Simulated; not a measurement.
# Se_O (+1) in a 72-atom cell of SnO2 (P4_2/mnm), part 2 of 2

Wanted: the geometry of Se_O at charge +1 in SnO2 (P4_2/mnm), and the states that it brings. We take a cell of 72 host atoms with 1 O taken out and 1 Se put in.

Plane-wave PAW DFT, r2SCAN; relaxation and single points of a defect supercell at fixed charge in a uniform background.

So far: Starting point; Geometry, r2SCAN.

## Step 2: Geometry, r2SCAN (continued)

Level of this step: plane-wave PAW DFT, r2SCAN; relaxation of all atoms of a defect supercell at fixed charge in a uniform background; PAW set soft_1.

Relaxation path:

```
step  energy less that of the first step (eV)  largest force component (eV/Å)
   1                                   0.0000                         11.7633
   2                                  -5.4206                          3.9229
   3                                  -8.1807                          1.1111
   4                                  -8.4001                          0.1636
   5                                  -8.4152                          0.1451
   6                                  -8.4204                          0.1150
   7                                  -8.4274                          0.0980
   8                                  -8.4291                          0.0700
   9                                  -8.4297                          0.0378
  10                                  -8.4299                          0.0363
  11                                  -8.4304                          0.0049
```

The atoms that moved most (Å, from the sites as typed, ahead of the random displacement, the mean shift of all atoms taken out):

```
atom      dx      dy      dz  length
Se28   0.239   0.408  -0.002   0.473
Sn25  -0.335   0.232   0.000   0.408
Sn68   0.164  -0.191   0.131   0.283
Sn62   0.158  -0.194  -0.131   0.283
 O27  -0.213   0.124   0.000   0.247
 O36  -0.162   0.151   0.012   0.222
 O30  -0.160   0.149  -0.013   0.219
 O71   0.142  -0.114   0.022   0.184
```

The largest force component ends at 0.0049 eV/Å, within the tolerance of 0.02 eV/Å. The energy fell by 8.43 eV, counted from the randomly displaced start.

Neighbours of Se28 at the end:

```
atom  distance (Å)
Sn25         2.399
Sn62         2.456
Sn68         2.458
 O65         2.791
 O71         2.802
 O30         2.821
 O36         2.825
 O63         2.832
 O45         2.855
```

## Step 3: Single point

The relaxed structure is kept and the sampling changed to a 2×2×2 shifted mesh. This run also reports how far each state near the gap is spread, and the spin density at the nuclei.

The sampling is now a 2×2×2 shifted mesh.

The input, qp1_M1.point/input.yaml:

```yaml
crystal:
  checkpoint: "../qp1_M1.relax.run"
  host: checkpoint
total_charge: 1
basis:
  ecutwfc: 500
  xc_grid: 2
hamiltonian:
  xc: r2scan
  pseudopotentials: { kind: paw, paw: { folder: soft_1 } }
kpoints:
  mp_grid: { grid: [2, 2, 2], shift: [0.5, 0.5, 0.5] }
magnetization:
  spin_polarized: true
  initial_magnetization: 1
  spin_locking: { lock_magnetization: hard }
scf:
  occupations: { method: fermi_dirac, width: 0.01 }
  max_iter: 100
output:
  forces: true
  eigenvalues: true
  charged_corrections:
    epsilon: [4.6, 4.6, 4.91]
    static_epsilon: [13.48, 13.48, 10.42]
    defect_position: [0.402971, 0.597029, 0.5]
  eigenstates: { localisation: true }
  populations: true
  efg: {}
  band_densities: [{ bands: [v1, v1] }, { bands: [c1, c1] }]
  write_density: true
  write_potential: true
  volumetric_format: npy
checkpoint:
  read: "../qp1_M1.relax.run"
  write: "../qp1_M1.point.run"
  compress: false
  write_wavefunctions: false
  write_every: 100000
```

Started as:

```sh
> dft run input.yaml --threads 4 --pin off --max-ram 15073MiB --backend cpu --events-out ev --progress --plain --runs-dir out
```

Numbers of over 12 decimals in the logs are rounded to 6 here.

The log of the run:

```text
[...]
crystal.checkpoint: the structure is that of <dir>, a `relax` run, at its step 11: its result, under r2scan at a charge of 1 e; 72 atoms read, 0 with a starting moment; crystal.structure_sha256 for this input is
Sn: output.efg is read without spin–orbit coupling, which moves field gradients at and beside such atoms by some per cent and up to a factor of two; PAW files take it under magnetization.noncollinear and magnetization.spin_orbit
[...]
Crystal: 72 atoms, lattice volume = 869.415 Å³
Basis set: ecut = 500 eV, 22119 PW (Γ), exchange–correlation on 144×144×144 points (8 copies of the dense FFT grid, shifted against one another)
Bands: 389, of which v1, the nominal top of the filled ones, is band 317 counted from 1 (316 counted from 0)
Symmetry: 1 space group operations
[...]
k-points: 4 of 8 (time reversal used)
[...]
Stability of the state it starts from, as read at its close in the collinear treatment: not read, because the mixer in use, unlike msr1, does not test its closes by its own steps (another_mixer); its run was given moments
Starting moments: Σ|m| = 1 μB on 72 of 72 sites; this step starts from the density that it was given
[...]
SCF iter   8: F=-177147.124533 eV  HF=-177147.124533 eV  |F-HF|=2.50e-9  |Δ(HF+E_count)|=   3.10e-8  Δρ=8.12e-7 (↑8.12e-7 ↓7.74e-7)  dr2=1.32e-8  dr2_τ=1.67e-10  dr2_m=1.62e-10  M=1.000 μB ∫|m|=1.151 μB  ethr=1.43e-11  ⟨swp⟩=8.0  Hψ=17085  notcnv=0
SCF 1 converged in 8 iterations: F = -177147.124533 eV  dr2 = 1.32e-8
[...]
this state was not tested for a lower state beside it, because the mixer in use, unlike msr1, does not test its closes by its own steps (another_mixer; see scf.mixing.algorithm and scf.lower_state_search)
SCF converged after 8 iterations
Magnetization: 1.0000 μB (317.0000 up, 316.0000 down)
Absolute magnetization: 1.1435 μB (∫|ρ↑−ρ↓|, with the PAW one-centre terms)
[...]
Per-site moments (μB) at R_I (Å): [(0.000242547, 0.846049), (-3.521203678704218e-5, 0.840169), (9.957643215469157e-5, 0.846902), [... 69 left out ...]
Free energy (F): -177147.124533 eV
[...]
Internal energy: -177147.124533 eV  (E = F + TS)
E sigma→0 (E₀):  -177147.124533 eV
Fermi energy:    9.710721 (↑ 10.645712, ↓ 9.710716) eV
[...]
--- Forces (eV/Å), atoms counted from 1 ---
  atom   1  Sn    -0.00169921     0.00086543    -0.00566298
  atom   2  Sn     0.00274715    -0.00075563     0.00060221
  [... 9 atoms left out ...]
  atom  12  O     -0.00194441     0.00084408     0.00507883
  [... 5 atoms left out ...]
  atom  18  O     -0.00495608    -0.00591975     0.00202985
  [... 6 atoms left out ...]
  atom  25  Sn    -0.01001366    -0.00095000     0.00503129
  [... 2 atoms left out ...]
  atom  28  Se     0.00815079    -0.00020772     0.01226327
  atom  29  O      0.00554521     0.00288446     0.00048147
  [... 5 atoms left out ...]
  atom  35  O      0.00143897     0.00857335    -0.00181270
  [... 9 atoms left out ...]
  atom  45  O      0.00235577    -0.00367374    -0.00177018
  [... 16 atoms left out ...]
  atom  62  Sn     0.01637806     0.00210034    -0.00655843
  [... 2 atoms left out ...]
  atom  65  O      0.01370535     0.00680245    -0.00674191
  [... 2 atoms left out ...]
  atom  68  Sn    -0.02019759    -0.00978701     0.00349369
  [... 4 atoms left out ...]
  max |Σ_I F_I| component: 3.79e-3 eV/Å
--- PAW observables at the nuclei: V_zz in 10²¹ V/m², potentials from the cell's mean, atoms counted from 1 ---
  [... 22 lines on atoms farther from the defect left out ...]
  atom  12  O  V_zz =   -10.164701   η = 0.1981   by run symmetry: allowed
            electrostatic potential = -627.185453 V   contact ρ = 2155.606826 e/Å³   contact ρ_s (e/Å³): all electrons +0.061407, valence +0.094484
  [... 10 lines on atoms farther from the defect left out ...]
  atom  18  O  V_zz =   -10.175978   η = 0.2002   by run symmetry: allowed
[...]
atom  25  Sn V_zz =   -13.847563   η = 0.7032   by run symmetry: allowed
[...]
atom  28  Se V_zz =   +35.757107   η = 0.2151   by run symmetry: allowed
[...]
atom  29  O  V_zz =    -9.652024   η = 0.0902   by run symmetry: allowed
[...]
atom  35  O  V_zz =    -9.627956   η = 0.0915   by run symmetry: allowed
[...]
atom  45  O  V_zz =   -10.519357   η = 0.2254   by run symmetry: allowed
[...]
atom  62  Sn V_zz =   -11.290151   η = 0.4757   by run symmetry: allowed
[...]
atom  65  O  V_zz =    -9.550385   η = 0.1659   by run symmetry: allowed
[...]
atom  68  Sn V_zz =   -11.185806   η = 0.4821   by run symmetry: allowed
[...]
F Makov-Payne    = n/a  (the rows are of the electrons' constant alone; dft place-levels tells what screens the charge)
[...]
--- Band table (eV; the first three rows and the last of 8) ---
[...]
[... further k-points left out ...]
--- Löwdin populations: 72 sites ---
  site symbol       q [e]    m [muB]
     0     Sn     12.1348    -0.0000
     1     Sn     12.1217    -0.0002
  [... 9 atoms left out ...]
    11      O      6.8584     0.0190
  [... 5 atoms left out ...]
    17      O      6.8581     0.0201
  [... 6 atoms left out ...]
    24     Sn     12.2499    -0.0062
  [... 2 atoms left out ...]
    27     Se     15.9046     0.6766
    28      O      6.8499     0.0357
  [... 5 atoms left out ...]
    34      O      6.8496     0.0366
  [... 9 atoms left out ...]
    44      O      6.8537     0.0081
  [... 16 atoms left out ...]
    61     Sn     12.2649    -0.0065
  [... 2 atoms left out ...]
    64      O      6.8571     0.0466
  [... 2 atoms left out ...]
    67     Sn     12.2648    -0.0061
  [... 4 atoms left out ...]
  spilling = 0.004996 (of n_electrons = 633.000000)
--- Band densities, each state counted as filled ---
  window                                       electrons  max residual (eV)  cut levels
  bands: [v1, v1]                    1.000000 + 1.000000             3.1e-4           0
  bands: [c1, c1]                    1.000000 + 1.000000             1.2e-4           0
```

It took 5.4 min on 4 threads of Intel Xeon 6975P-C (Granite Rapids), shared host; peak memory 8.2 GiB; 20 min of CPU time.

Under r2SCAN at a 2×2×2 shifted mesh the largest force component on this structure is 0.02 eV/Å.

States next to the filling edge at the first k-point, on the run's own zero (eigenstates.tsv). The participation number counts the atoms that a state is spread over, of 72; bands count from 0.

```
spin  band  energy (eV)  occupation  participation  largest share on  share
down   310        8.660        1.00           32.2                O9   0.07
down   311        8.681        1.00           33.0                O4   0.06
down   312        8.740        1.00           33.2               O42   0.06
down   313        8.976        1.00           43.4               O33   0.04
down   314        9.163        1.00           11.0              Se28   0.21
down   315        9.232        1.00           10.3              Se28   0.25
down   316       10.183        0.00            3.3              Se28   0.53
down   317       12.153        0.00           68.6              Se28   0.02
down   318       13.632        0.00           64.1              Sn62   0.03
down   319       13.708        0.00           65.3              Sn32   0.03
down   320       13.853        0.00           68.1               Sn7   0.03
  up   311        8.664        1.00           33.5                O6   0.06
  up   312        8.717        1.00           31.2               O42   0.07
  up   313        8.909        1.00           34.3              Se28   0.10
  up   314        9.053        1.00            9.1              Se28   0.22
  up   315        9.079        1.00            8.8              Se28   0.26
  up   316        9.171        1.00           12.1              Se28   0.23
  up   317       12.120        0.00           68.9              Sn61   0.02
  up   318       13.605        0.00           61.8              Sn62   0.04
  up   319       13.691        0.00           63.9              Sn26   0.03
  up   320       13.833        0.00           67.8              Sn68   0.03
  up   321       14.313        0.00           58.5              Sn61   0.04
```

Under r2SCAN at the first k-point of a 2×2×2 shifted mesh, the highest filled state is spin down, spread over 10 of 72 atoms, and the lowest empty one, 0.95 eV above it, is spin down, spread over 3 of 72 atoms.

Löwdin populations of the atoms near the centre, and their excess over far atoms of the same element, which can also hold differences between inequivalent host sites (the log counts sites from 0):

```
atom  distance from the centre (Å)  electrons  excess
Se28                          0.47     15.905       -
Sn62                          2.32     12.265   0.138
Sn68                          2.33     12.265   0.138
Sn25                          2.46     12.250   0.123
 O45                          2.68      6.854  -0.006
 O18                          2.92      6.858  -0.002
 O12                          2.92      6.858  -0.001
 O29                          2.95      6.850  -0.010
```

The largest moments in the atoms' spheres: Se28 0.38, O63 0.10, O65 0.05, O71 0.04, O35 0.03, O29 0.03 μB.

Isotropic hyperfine couplings from the contact spin densities (Fermi contact term with core polarisation, no dipolar part), the largest:

```
atom  isotope  distance from the centre (Å)  contact spin density (e/Å³)  A (MHz)
Se28     77Se                          0.47                         3.22    408.3
Sn62    119Sn                          2.32                       -0.338     84.0
Sn68    119Sn                          2.33                       -0.316     78.5
Sn25    119Sn                          2.46                       -0.311     77.2
Sn44    119Sn                          4.26                       -0.148     36.8
Sn50    119Sn                          4.26                       -0.148     36.7
 O63      17O                          3.31                        0.226    -20.3
Sn61    119Sn                          3.66                      -0.0733     18.2
 Sn7    119Sn                          3.62                      -0.0726     18.0
Sn19    119Sn                          3.80                      -0.0554     13.8
```

Spin density in the ab plane at fractional z = 0.500, through the centre, with atoms of Sn and O and Se within 0.45 Å of it.

Ten even steps from '0' (-0.07 e/Å³) to '9' (0.30 e/Å³), each cell a mean:
```
111111111111111222211111111
111111111111111254211111111
111111111111113652111111111
111111111111112541111111111
111111111112211121111111111
111111111123332111111111111
111111111124774211111111111
111111122222696321111111111
111111123530165321111111111
111111123674222211111111111
111111123465211111111111111
111111122333211111111111111
111111111222211111111111111
111111111111111211111111111
111111111111112222111111111
111111111111111111111111111
111111111111111111111111111
111111111111111111111111111
111111111111111111111111111
111111111111111111111111111
111111111111111111111111111
111111111111111111111111111
111111111111111111111111111
111111111111111111111111111
```
Columns run along a (9.5 Å), rows up along b (9.5 Å). Atoms in or near the plane, at fractional coordinates: Sn at (0.25, 0.25), O at (0.10, 0.40), O at (0.41, 0.10), Sn at (0.21, 0.77), O at (0.07, 0.92), Se at (0.43, 0.64), Sn at (0.75, 0.25), O at (0.60, 0.39), O at (0.90, 0.10), Sn at (0.76, 0.75), O at (0.59, 0.89), O at (0.91, 0.60).

Valence density in the ab plane at fractional z = 0.500, through the centre, with atoms of Sn and O and Se within 0.45 Å of it. It is the smooth field of the valence electrons, not physical close to the nuclei.

Ten steps, logarithmic in the rise over the least value, from '0' (0 e/Å³) to '9' (38 e/Å³), each cell a mean:
```
244310000000001221000000000
356520000000013554100000001
355421100000014664200000001
123234421000012443212110000
001246652000001121245530000
000257752111100001367641000
000135542222211000356641100
000011111257731000134322221
100000001269941000001124553
100000000146631000000024664
100000000112211000000013442
001100000001110000000001111
123320000000001222100000000
145531000000012454200000000
246641000000013565210000000
124321221000002444212100000
001113553100000122245420000
000025775200000001367641000
000015665210000000366631100
000002442222100000134322321
000000111355410000001124552
100000001366520000000125653
000000000244310000000013442
111100000112100000000001111
```
Columns run along a (9.5 Å), rows up along b (9.5 Å). Atoms in or near the plane, at fractional coordinates: Sn at (0.25, 0.25), O at (0.10, 0.40), O at (0.41, 0.10), Sn at (0.21, 0.77), O at (0.07, 0.92), Se at (0.43, 0.64), Sn at (0.75, 0.25), O at (0.60, 0.39), O at (0.90, 0.10), Sn at (0.76, 0.75), O at (0.59, 0.89), O at (0.91, 0.60).

Electrostatic potential energy in the ab plane at fractional z = 0.500, through the centre, with atoms of Sn and O and Se within 0.45 Å of it. With pseudopotentials it is smooth inside the atoms' cores, unlike the true potential.

Ten even steps from '0' (-27 eV) to '9' (16 eV), each cell a mean:
```
732599999999888779999999998
400178899999985003999999999
610166578999993001888889999
975522225899997214743368999
997438943789999987325326899
997339952787889986269924899
998523424654468987259725899
999864357558746888522247679
999988887479955898876673016
999999998547646899998981003
899999999864568899999995126
889999999988888999999999888
875599999999888768999999998
820049999999996102899999999
820038888999995000688889999
974365335789998313643468999
999852442589999987324327899
999734994379999986279825899
999733883379999986269626899
999862222677999997422246679
999987667510399998765661017
999999899400189999988971005
899999999721488999999995237
888999999998888899999999888
```
Columns run along a (9.5 Å; values clipped at the 3rd and 97th percentile), rows up along b (9.5 Å). Atoms in or near the plane, at fractional coordinates: Sn at (0.25, 0.25), O at (0.10, 0.40), O at (0.41, 0.10), Sn at (0.21, 0.77), O at (0.07, 0.92), Se at (0.43, 0.64), Sn at (0.75, 0.25), O at (0.60, 0.39), O at (0.90, 0.10), Sn at (0.76, 0.75), O at (0.59, 0.89), O at (0.91, 0.60).

From the caveats of place-levels on the r2SCAN run of this state at a 2×2×2 shifted mesh, each cut to its opening words:

- charge +1 (1 μB): its displacements don't fall off away from the defect: farther atoms stand 0.065 Å off the host's places
- charge +1 (1 μB): flagged: stability check not made

## Step 4: Summary of results

* charge: +1
* total moment: 1.00 μB, locked in the input
* energy gained in the first finished relaxation of this state as set up: 8.43 eV, from the randomly displaced start
* largest displacement from the ideal sites: 0.47 Å
* neighbours of Se28: Sn 2.40, Sn 2.46, Sn 2.46, O 2.79, O 2.80, O 2.82, O 2.82, O 2.83, O 2.86 Å
* correction by place-levels, image charge and alignment (r2SCAN): 0.44 eV
* move of Se28 off its site: 0.47 Å
* highest filled state at the first k-point: spin down, spread over 10 of 72 atoms
* lowest empty state at the first k-point: 0.95 eV above it, spin down, spread over 3 of 72 atoms
* largest moment in an atom's sphere: 0.38 μB on Se28
* largest contact hyperfine coupling: 408 MHz (77Se, Se28)

At charge +1 the cell relaxes by 8.43 eV from its start (a figure that depends in part on that start) in its first finished relaxation; after the last one (r2SCAN) atoms stand up to 0.47 Å from the ideal sites; at the first k-point the highest filled state is spread over 10 of 72 atoms and the lowest empty one lies 0.95 eV above it. place-levels (r2SCAN) holds charge +1 at 1 μB, and puts (+1/0) at 0.58 eV above the valence top, with a gap of 1.80 eV. The energy fell by 8.430 eV from the randomly displaced start; against the sites as typed, Se28 ends farthest off, by 0.47 Å, once the mean shift is taken out. Against a neutral run at the same places, place-levels reads the difference in charge as narrow (1.10 Å where it is widest against the cell, wide from 1.65 Å); the carrier so read can be that of either run. Limits: r2SCAN makes the gap too small and tends to spread out bound carriers; spin–orbit coupling, which can matter with heavy atoms, is left out.

[Logs are printed without paths, hosts, clocks, repeated set-up lines and the standing remarks that a program may print on its own settings, such as how far it seeks lower states.]

[Hosts, paths, dates, database ids (printed as entryN), source tags and the programs' standing remarks are cut or masked in the printed files.]

[A defect's name tells the site on which it was built; relaxed atoms can leave that site.]

[For some hosts the program warned that the k-mesh of the response run may be too coarse for force constants and the static dielectric constant; such warnings are not shown here.]
